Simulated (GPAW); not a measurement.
# Calculated records

### RbBr (Pm-3m): one start, several treatments of the self-energy

Symmetry: Pm-3m, No. 221, cubic system. The conventional cell has a = 4.126 Å, b = 4.126 Å, c = 4.126 Å, α = 90.00°, β = 90.00°, γ = 90.00°. Rb has 8 Br at 3.57 Å nearest. Nearest to Br lie 8 Rb at 3.57 Å. Farther neighbours and most contacts between anions are not listed.

```xyz
2
Lattice="4.1261 0.0000 0.0000 0.0000 4.1261 0.0000 0.0000 0.0000 4.1261" Properties=species:S:1:pos:R:3 pbc="T T T"
Rb    0.0000    0.0000    0.0000
Br    2.0630    2.0630    2.0630
```

```
method                                  : DFT, LDA, plane waves, PAW (and 3 further levels or steps)
program                                 : GPAW 26.7.0
settings of one run                     : cutoff 450 eV, GPAW PAW setups 1.2.1 data release, 4×4×4 k-mesh, nbands 461
cost                                    : 6 runs, 16 min in all on 4 MPI ranks of Arm Neoverse V1, shared host (the runs of this entry)
notes                                   : The cell and positions are those that the Materials Project relaxed with its own functionals (PBE, PBE+U or r2SCAN), kept fixed. This is not the form that RbBr usually takes at ambient conditions. Limits: no spin-orbit coupling. Bands and cutoff are finite, so the gap is not at the basis limit. The miss can reach some tenths of an eV and take either sign; the mesh is an error of its own. The program warns of a poor linear fit in the extrapolation of some level, so the extrapolated values are rough. The 4×4×4 mesh is coarse for this cell, which bears on the long-range parts of exchange and screening.
G0W0, Godby-Needs plasmon pole          : 6.194 eV
one-shot HSE06                          : 5.176 eV
G0W0, extrapolated in the cutoff        : 6.383 eV
one-shot Hartree-Fock                   : 11.613 eV
G0W0, full frequency, Hilbert transform : 6.225 eV
known limits                            : not at the basis limit; no spin-orbit coupling; coarse k mesh
```

One-shot HSE06: −1.018 eV against G0W0, Godby-Needs plasmon pole. G0W0, extrapolated in the cutoff: +0.189 eV against G0W0, Godby-Needs plasmon pole, at other bands or cutoff, so not like for like.

[Paths, hosts, dates, memory and timing lines, banners, echoed tables and standing remarks are left out of the program output.]

[Logs are printed without paths, hosts, clocks, repeated set-up lines and the standing remarks that a program may print on its own settings, such as how far it seeks lower states.]

[Runs of the session that timed out or met a known fault of the program may be left out.]

[Hosts, paths, dates, database ids (printed as entryN), source tags and the programs' standing remarks are cut or masked in the printed files.]
